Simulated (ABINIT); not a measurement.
# WN2 (P-6m2): G0W0 in ABINIT against the plane-wave cutoff

Aim: move the plane-wave cutoff of a G0W0 run on WN2 (P-6m2) over a wide range.

Method: LDA and many-body steps on it, plane waves, in ABINIT 10.8.3.

Report form: the programs' logs are mostly left out.

## Step 1: Set-up

The structure is hexagonal, space group P-6m2 (No. 187). The conventional cell has a = 2.916 Å, b = 2.916 Å, c = 3.901 Å, α = 90.00°, β = 90.00°, γ = 120.00°. W has 6 N at 2.09 Å nearest. N has 1 N at 1.42 Å and 3 W at 2.09 Å nearest. Farther neighbours and most contacts between anions are not listed.

Coordinates:

```cif
data_structure
_symmetry_space_group_name_H-M 'P-6m2'
_symmetry_Int_Tables_number 187
_cell_length_a 2.9164
_cell_length_b 2.9164
_cell_length_c 3.9011
_cell_angle_alpha 90.000
_cell_angle_beta 90.000
_cell_angle_gamma 120.000
_cell_volume 28.74
loop_
_atom_site_label
_atom_site_type_symbol
_atom_site_symmetry_multiplicity
_atom_site_Wyckoff_symbol
_atom_site_fract_x
_atom_site_fract_y
_atom_site_fract_z
_atom_site_occupancy
W1 W 1 f 0.66667 0.33333 0.50000 1
N1 N 2 g 0.00000 0.00000 0.81825 1
```

The cell and positions are those that the Materials Project relaxed with its own functionals (PBE, PBE+U or r2SCAN), kept fixed. Spin-orbit coupling is left out unless a step names it.

## Step 2: Empty states on the mesh, 3×3×4 mesh, 66 bands

This step: ABINIT 10.8.3; DFT, LDA, plane waves, norm-conserving pseudopotentials.

The sums over transitions need many empty states on a uniform mesh; this step solves for them.

Contents of run.abi:

```
acell 3*1.0 Angstrom
rprim 
  2.916411721865 -0.000000000017 0.000000000000
  -1.458205860918 2.525686639039 0.000000000000
  0.000000000000 0.000000000000 3.901108730000
ntypat 2
znucl 74 7
natom 3
typat 1 2 2
xred 
  0.666666666667 0.333333333333 0.500000000000
  0.000000000000 -0.000000000000 0.818249040000
  0.000000000000 -0.000000000000 0.181750960000
pp_dirpath "pseudos"
pseudos "W.upf, N.upf"
ecut 36
ngkpt 3 3 4
nshiftk 1
shiftk 0 0 0
kptopt 1
chksymbreak 0
irdden 1
istwfk *1
nband 66
prtvol 0
optdriver 6
gwr_task "HDIAGO"
paral_kgb 0
occopt 1
indata_prefix "in"
outdata_prefix "out"
tmpdata_prefix "tmp"
```

Launch:

```sh
$ OMP_NUM_THREADS=1 mpirun -n 4 abinit run.abi > log
```

Elapsed: 25 s, on 4 MPI ranks of Arm Neoverse V1, shared host; peak memory 1.1 GiB; 99 s of CPU time.

Numbers from this step:

```yaml
gap: 1.260 eV
k_of_the_valence_top: 0.3333, 0.3333, 0.5
k_of_the_conduction_bottom: 0.3333, 0.3333, 0
least_direct_gap: 1.652 eV
k_points_computed: 9
lowest_point_of_the_top_converged_band_above_the_valence_top: 63.8131 eV
```

On this mesh the gap is 1.260 eV.

The density comes from a self-consistent run that is not shown.

## Step 3: Empty states on the mesh, 3×3×4 mesh, 27 bands

run.abi: that of step 2 with these lines changed.

```diff
@@ -15,3 +15,3 @@
 pseudos "W.upf, N.upf"
-ecut 36
+ecut 22
 ngkpt 3 3 4
@@ -21,10 +21,10 @@
 chksymbreak 0
+iscf -2
 irdden 1
 istwfk *1
-nband 66
+nband 27
+nbdbuf 4
+tolwfr 1e-09
+nstep 60
 prtvol 0
-optdriver 6
-gwr_task "HDIAGO"
-paral_kgb 0
-occopt 1
 indata_prefix "in"
```

The job ended after 3.2 s (4 MPI ranks; peak memory 0.22 GiB; 12 s of CPU time).

This step gave:

* gap: 1.239 eV
* k of the valence top: 0.3333, 0.3333, 0.5
* k of the conduction bottom: 0.3333, 0.3333, 0
* least direct gap: 1.591 eV
* k points computed: 9
* lowest point of the top converged band, above the valence top: 17.42 eV

On this mesh the gap is 1.239 eV.

## Step 4: Empty states on the mesh, 3×3×4 mesh, 27 bands

run.abi: that of step 3 with these lines changed.

```diff
@@ -15,3 +15,3 @@
 pseudos "W.upf, N.upf"
-ecut 22
+ecut 29
 ngkpt 3 3 4
```

Elapsed: 4 s, on 4 MPI ranks; peak memory 0.23 GiB; 16 s of CPU time.

This step gave:

| Item | Value |
| --- | --- |
| gap | 1.260 eV |
| k of the valence top | 0.3333, 0.3333, 0.5 |
| k of the conduction bottom | 0.3333, 0.3333, 0 |
| least direct gap | 1.645 eV |
| k points computed | 9 |
| lowest point of the top converged band, above the valence top | 17.41 eV |

On this mesh the gap is 1.260 eV.

## Step 5: Empty states on the mesh, 3×3×4 mesh, 27 bands

run.abi: that of step 4 with these lines changed.

```diff
@@ -15,3 +15,3 @@
 pseudos "W.upf, N.upf"
-ecut 29
+ecut 45
 ngkpt 3 3 4
```

Wall time 5.9 s (4 MPI ranks); peak memory 0.25 GiB.

This step gave:

```
gap                                                           : 1.260 eV
k of the valence top                                          : 0.3333, 0.3333, 0.5
k of the conduction bottom                                    : 0.3333, 0.3333, 0
least direct gap                                              : 1.652 eV
k points computed                                             : 9
lowest point of the top converged band, above the valence top : 17.40 eV
```

On this mesh the gap is 1.260 eV.

## Step 6: Screening, 3×3×4 mesh, 23 bands, screening to 106.1 eV

The RPA dielectric matrix is built and inverted for each q.

This step: RPA screening on LDA, plane waves, norm-conserving pseudopotentials.

run.abi: that of step 5 with these lines changed.

```diff
@@ -15,3 +15,3 @@
 pseudos "W.upf, N.upf"
-ecut 45
+ecut 22
 ngkpt 3 3 4
@@ -21,10 +21,11 @@
 chksymbreak 0
-iscf -2
-irdden 1
 istwfk *1
-nband 27
-nbdbuf 4
-tolwfr 1e-09
-nstep 60
-prtvol 0
+occopt 1
+irdwfk 1
+optdriver 3
+nband 23
+ecuteps 3.9
+inclvkb 2
+awtr 1
+symchi 1
 indata_prefix "in"
```

Run time: 2.9 s. Hardware: 4 MPI ranks; peak memory 0.08 GiB; 11 s of CPU time.

This step gave:

* ε∞ with local fields, on this mesh, along the program's q direction: 17.31
* the same without local fields: 18.65
* plasma frequency: 33.94 eV
* plane waves in the screening matrix: 73

Local fields lower ε∞ by 7 %. On a Γ-centred mesh this coarse the value itself is usually too large, while a short band sum pulls it down.

## Step 7: 22 Ha

This step: G0W0 on LDA, plane waves, norm-conserving pseudopotentials.

run.abi: that of step 6 with these lines changed.

```diff
@@ -24,8 +24,19 @@
 irdwfk 1
-optdriver 3
+optdriver 4
 nband 23
+gwcalctyp 0
+ecutsigx 22
+symsigma 1
+nkptgw 3
+kptgw 
+  0.3333333333 0.3333333333 0.5000000000
+  0.3333333333 0.3333333333 0.0000000000
+  0.0000000000 0.0000000000 0.0000000000
+bdgw 
+  11 14
+  11 14
+  10 14
 ecuteps 3.9
-inclvkb 2
-awtr 1
-symchi 1
+irdscr 1
+ppmodel 1
 indata_prefix "in"
```

The job ended after 2.6 s (4 MPI ranks; peak memory 0.08 GiB; 10 s of CPU time).

This step gave:

| Property | Result |
| --- | --- |
| G0W0 gap on the points computed | 1.781 eV |
| starting gap on the mesh | 1.239 eV |
| k of the valence top | 0.3333, 0.3333, 0.5 |
| k of the conduction bottom | 0.3333, 0.3333, 0 |
| Z at the valence top | 0.809 |
| Z at the conduction bottom | 0.818 |
| least direct G0W0 gap on the computed points | 1.988 eV |

## Step 8: Screening, 3×3×4 mesh, 23 bands, screening to 106.1 eV

This step: RPA screening on LDA, plane waves, norm-conserving pseudopotentials.

run.abi: that of step 7 with these lines changed.

```diff
@@ -15,3 +15,3 @@
 pseudos "W.upf, N.upf"
-ecut 22
+ecut 29
 ngkpt 3 3 4
@@ -24,19 +24,8 @@
 irdwfk 1
-optdriver 4
+optdriver 3
 nband 23
-gwcalctyp 0
-ecutsigx 22
-symsigma 1
-nkptgw 3
-kptgw 
-  0.3333333333 0.3333333333 0.5000000000
-  0.3333333333 0.3333333333 0.0000000000
-  0.0000000000 0.0000000000 0.0000000000
-bdgw 
-  11 14
-  11 14
-  10 14
 ecuteps 3.9
-irdscr 1
-ppmodel 1
+inclvkb 2
+awtr 1
+symchi 1
 indata_prefix "in"
```

Wall time 2.9 s (4 MPI ranks); peak memory 0.09 GiB.

This step gave:

```yaml
eps_infinity_with_local_fields_on_this_mesh_along_the_program_s_q_direction: 17.10
the_same_without_local_fields: 18.43
plasma_frequency: 33.94 eV
plane_waves_in_the_screening_matrix: 73
```

## Step 9: 29 Ha

The self-energy is evaluated for the states that the input lists, and the levels follow from it, in one-shot runs by the linearised quasiparticle equation.

This step: G0W0 on LDA, plane waves, norm-conserving pseudopotentials.

run.abi: that of step 8 with these lines changed.

```diff
@@ -24,8 +24,19 @@
 irdwfk 1
-optdriver 3
+optdriver 4
 nband 23
+gwcalctyp 0
+ecutsigx 29
+symsigma 1
+nkptgw 3
+kptgw 
+  0.3333333333 0.3333333333 0.5000000000
+  0.3333333333 0.3333333333 0.0000000000
+  0.0000000000 0.0000000000 0.0000000000
+bdgw 
+  11 14
+  11 14
+  10 14
 ecuteps 3.9
-inclvkb 2
-awtr 1
-symchi 1
+irdscr 1
+ppmodel 1
 indata_prefix "in"
```

Elapsed: 2.6 s, on 4 MPI ranks; peak memory 0.09 GiB; 10 s of CPU time.

This step gave:

- G0W0 gap on the points computed: 1.807 eV
- starting gap on the mesh: 1.260 eV
- k of the valence top: 0.3333, 0.3333, 0.5
- k of the conduction bottom: 0.3333, 0.3333, 0
- Z at the valence top: 0.808
- Z at the conduction bottom: 0.818
- least direct G0W0 gap on the computed points: 2.045 eV

The gap on the mesh goes from 1.26 eV to 1.81 eV, a correction of +0.55 eV.

## Step 10: Screening, 3×3×4 mesh, 23 bands, screening to 106.1 eV

This step: RPA screening on LDA, plane waves, norm-conserving pseudopotentials.

run.abi: that of step 9 with these lines changed.

```diff
@@ -15,3 +15,3 @@
 pseudos "W.upf, N.upf"
-ecut 29
+ecut 36
 ngkpt 3 3 4
@@ -24,19 +24,8 @@
 irdwfk 1
-optdriver 4
+optdriver 3
 nband 23
-gwcalctyp 0
-ecutsigx 29
-symsigma 1
-nkptgw 3
-kptgw 
-  0.3333333333 0.3333333333 0.5000000000
-  0.3333333333 0.3333333333 0.0000000000
-  0.0000000000 0.0000000000 0.0000000000
-bdgw 
-  11 14
-  11 14
-  10 14
 ecuteps 3.9
-irdscr 1
-ppmodel 1
+inclvkb 2
+awtr 1
+symchi 1
 indata_prefix "in"
```

Run time: 3.6 s. Hardware: 4 MPI ranks; peak memory 0.37 GiB.

Numbers from this step:

```yaml
eps_infinity_with_local_fields_on_this_mesh_along_the_program_s_q_direction: 17.08
the_same_without_local_fields: 18.41
plasma_frequency: 33.94 eV
plane_waves_in_the_screening_matrix: 73
```

## Step 11: 36 Ha

This step: G0W0 on LDA, plane waves, norm-conserving pseudopotentials.

run.abi: that of step 10 with these lines changed.

```diff
@@ -24,8 +24,19 @@
 irdwfk 1
-optdriver 3
+optdriver 4
 nband 23
+gwcalctyp 0
+ecutsigx 36
+symsigma 1
+nkptgw 3
+kptgw 
+  0.3333333333 0.3333333333 0.5000000000
+  0.3333333333 0.3333333333 0.0000000000
+  0.0000000000 0.0000000000 0.0000000000
+bdgw 
+  11 14
+  11 14
+  10 14
 ecuteps 3.9
-inclvkb 2
-awtr 1
-symchi 1
+irdscr 1
+ppmodel 1
 indata_prefix "in"
```

It took 2.9 s on 4 MPI ranks; peak memory 0.09 GiB; 11 s of CPU time.

This step gave:

```yaml
g0w0_gap_on_the_points_computed: 1.808 eV
starting_gap_on_the_mesh: 1.260 eV
k_of_the_valence_top: 0.3333, 0.3333, 0.5
k_of_the_conduction_bottom: 0.3333, 0.3333, 0
least_direct_g0w0_gap_on_the_computed_points: 2.052 eV
```

Against the run before, the gap moves by +0.001 eV.

## Step 12: Screening, 3×3×4 mesh, 23 bands, screening to 106.1 eV

This step: RPA screening on LDA, plane waves, norm-conserving pseudopotentials.

run.abi: that of step 11 with these lines changed.

```diff
@@ -15,3 +15,3 @@
 pseudos "W.upf, N.upf"
-ecut 36
+ecut 45
 ngkpt 3 3 4
@@ -24,19 +24,8 @@
 irdwfk 1
-optdriver 4
+optdriver 3
 nband 23
-gwcalctyp 0
-ecutsigx 36
-symsigma 1
-nkptgw 3
-kptgw 
-  0.3333333333 0.3333333333 0.5000000000
-  0.3333333333 0.3333333333 0.0000000000
-  0.0000000000 0.0000000000 0.0000000000
-bdgw 
-  11 14
-  11 14
-  10 14
 ecuteps 3.9
-irdscr 1
-ppmodel 1
+inclvkb 2
+awtr 1
+symchi 1
 indata_prefix "in"
```

Elapsed: 4.1 s, on 4 MPI ranks; peak memory 0.42 GiB.

Numbers from this step:

```
ε∞ with local fields, on this mesh, along the program's q direction : 17.08
the same without local fields                                       : 18.41
plasma frequency                                                    : 33.94 eV
plane waves in the screening matrix                                 : 73
```

## Step 13: 45 Ha

This step: G0W0 on LDA, plane waves, norm-conserving pseudopotentials.

run.abi: that of step 12 with these lines changed.

```diff
@@ -24,8 +24,19 @@
 irdwfk 1
-optdriver 3
+optdriver 4
 nband 23
+gwcalctyp 0
+ecutsigx 45
+symsigma 1
+nkptgw 3
+kptgw 
+  0.3333333333 0.3333333333 0.5000000000
+  0.3333333333 0.3333333333 0.0000000000
+  0.0000000000 0.0000000000 0.0000000000
+bdgw 
+  11 14
+  11 14
+  10 14
 ecuteps 3.9
-inclvkb 2
-awtr 1
-symchi 1
+irdscr 1
+ppmodel 1
 indata_prefix "in"
```

Run time: 3.1 s. Hardware: 4 MPI ranks; peak memory 0.28 GiB; 12 s of CPU time.

This step gave:

| Item | Value |
| --- | --- |
| G0W0 gap on the points computed | 1.810 eV |
| starting gap on the mesh | 1.260 eV |
| k of the valence top | 0.3333, 0.3333, 0.5 |
| k of the conduction bottom | 0.3333, 0.3333, 0 |
| least direct G0W0 gap on the computed points | 2.053 eV |

Against the run before, the gap moves by +0.002 eV.

## Step 14: Side by side

Times are wall times on 4 MPI ranks of Arm Neoverse V1, shared host, good to a factor of about two. A run's time includes the screening step that it read.

```csv
run,mesh,bands,screening cutoff (eV),DFT gap (eV),gap on the mesh (eV),direct (eV),ε∞ used,time
22 Ha,3×3×4,23,106.1,1.239,1.781,1.988,17.31,5.5 s
29 Ha,3×3×4,23,106.1,1.260,1.807,2.045,17.10,5.5 s
36 Ha,3×3×4,23,106.1,1.260,1.808,2.052,17.08,6.5 s
45 Ha,3×3×4,23,106.1,1.260,1.810,2.053,17.08,7.2 s
```

## Step 15: What came out

```json
{
 "22 Ha": "1.781 eV",
 "29 Ha": "1.807 eV",
 "36 Ha": "1.808 eV",
 "45 Ha": "1.810 eV",
 "known limits": "not at the basis limit; no spin-orbit coupling; coarse k mesh"
}
```

What this shows: The setting moved: plane-wave cutoff. From 22 Ha to 45 Ha the gap moves by +0.03 eV. It holds to 0.03 eV from 22 Ha on. Bands and screening cutoff are coupled, so a series along one setting does not show full convergence. Bands and cutoff are finite, so the gap is not at the basis limit. The miss can reach some tenths of an eV and take either sign; the mesh is an error of its own. In the G0W0 runs levels were corrected at 3 k points alone, so a gap called «on the mesh» is the least over those, and an edge elsewhere would be missed. The 3×3×4 mesh is coarse for this cell, which bears on the long-range parts of exchange and screening. The many-body steps are scalar-relativistic: spin-orbit coupling is not in them.

[Paths, hosts, dates, memory and timing lines, banners, echoed tables and standing remarks are left out of the program output.]

[Logs are printed without paths, hosts, clocks, repeated set-up lines and the standing remarks that a program may print on its own settings, such as how far it seeks lower states.]

[Runs of the session that timed out or met a known fault of the program may be left out.]

[Hosts, paths, dates, database ids (printed as entryN), source tags and the programs' standing remarks are cut or masked in the printed files.]

[G0W0 gaps are taken among the corrected bands and points alone; a level outside them can change the order at an edge.]

[Where the unnamed code stands beside ABINIT at settings called matched, ABINIT's density can come from a denser mesh and the files from another edition; pairs whose starting gaps differed by over 0.03 eV were left out, so agreement reads better than it is.]
